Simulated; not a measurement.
In doubt: masses and optical values from hybrid runs of this build are listed as unsure (in some of the runs), which bears on the screening that GW takes from such a start.

System: SiC (P6_3mc).

```xyz
8
Lattice="3.0757 0.0000 0.0000 -1.5378 2.6636 0.0000 0.0000 0.0000 10.0706" Properties=species:S:1:pos:R:3 pbc="T T T"
Si    1.5378    0.8879    9.4447
Si    0.0000    1.7758    4.4094
Si    0.0000    0.0000    6.9275
Si    0.0000    0.0000    1.8922
C     1.5378    0.8879    7.5510
C     0.0000    1.7758    2.5157
C     0.0000    0.0000    5.0400
C     0.0000    0.0000    0.0046
```

The cell and positions are those that the Materials Project relaxed with its own functionals (PBE, PBE+U or r2SCAN), kept fixed. PAW set soft_2, made with PBE.

Gaps computed with an electronic-structure code without a self-energy: HSE06 3.14 eV, PBE0 3.87 eV and LDA 2.18 eV.

**Question.** Estimate the G0W0@HSE06 gap with 6×6×2 mesh, 246 empty bands, screening to 120 eV, default PAW files.

About 3.40 eV: on its mesh the run moves the gap from 3.14 eV by +0.26 eV. Among the scalar-relativistic levels given, HSE06 is nearest (−0.26 eV). Bands and cutoff are finite, so the gap is not at the basis limit. The miss can reach some tenths of an eV and take either sign; the mesh is an error of its own.

Wall times in the study that this comes from, which may hold more runs than are used here (SiC, 8 atoms, cutoff 420 eV), all on 1 × NVIDIA H100 80GB HBM3 (shared by up to 6 runs) with 3 threads of AMD EPYC 7R13 (Zen 3), shared host:

| run | level | k-mesh | empty bands | screening cutoff | frequencies | wall time |
| --- | --- | --- | --- | --- | --- | --- |
| SCF and bands | HSE06 | 6×6×2 | – | – | – | 18 s |
| G0W0 | HSE06 | 6×6×2 | 246 | 120 eV | contour deformation | 51 s |
| SCF and bands | PBE0 | 6×6×2 | – | – | – | 17 s |
| SCF and bands | LDA | 12×12×2 | – | – | – | 5.7 s |

[Paths, hosts, dates, memory and timing lines, banners, echoed tables and standing remarks are left out of the program output.]

[Logs are printed without paths, hosts, clocks, repeated set-up lines and the standing remarks that a program may print on its own settings, such as how far it seeks lower states.]

[Runs of the session that timed out or met a known fault of the program may be left out.]

[Cells called generated may have been cut or substituted from an entry of the Crystallography Open Database or the Materials Project.]

[Hosts, paths, dates, database ids (printed as entryN), source tags and the programs' standing remarks are cut or masked in the printed files.]
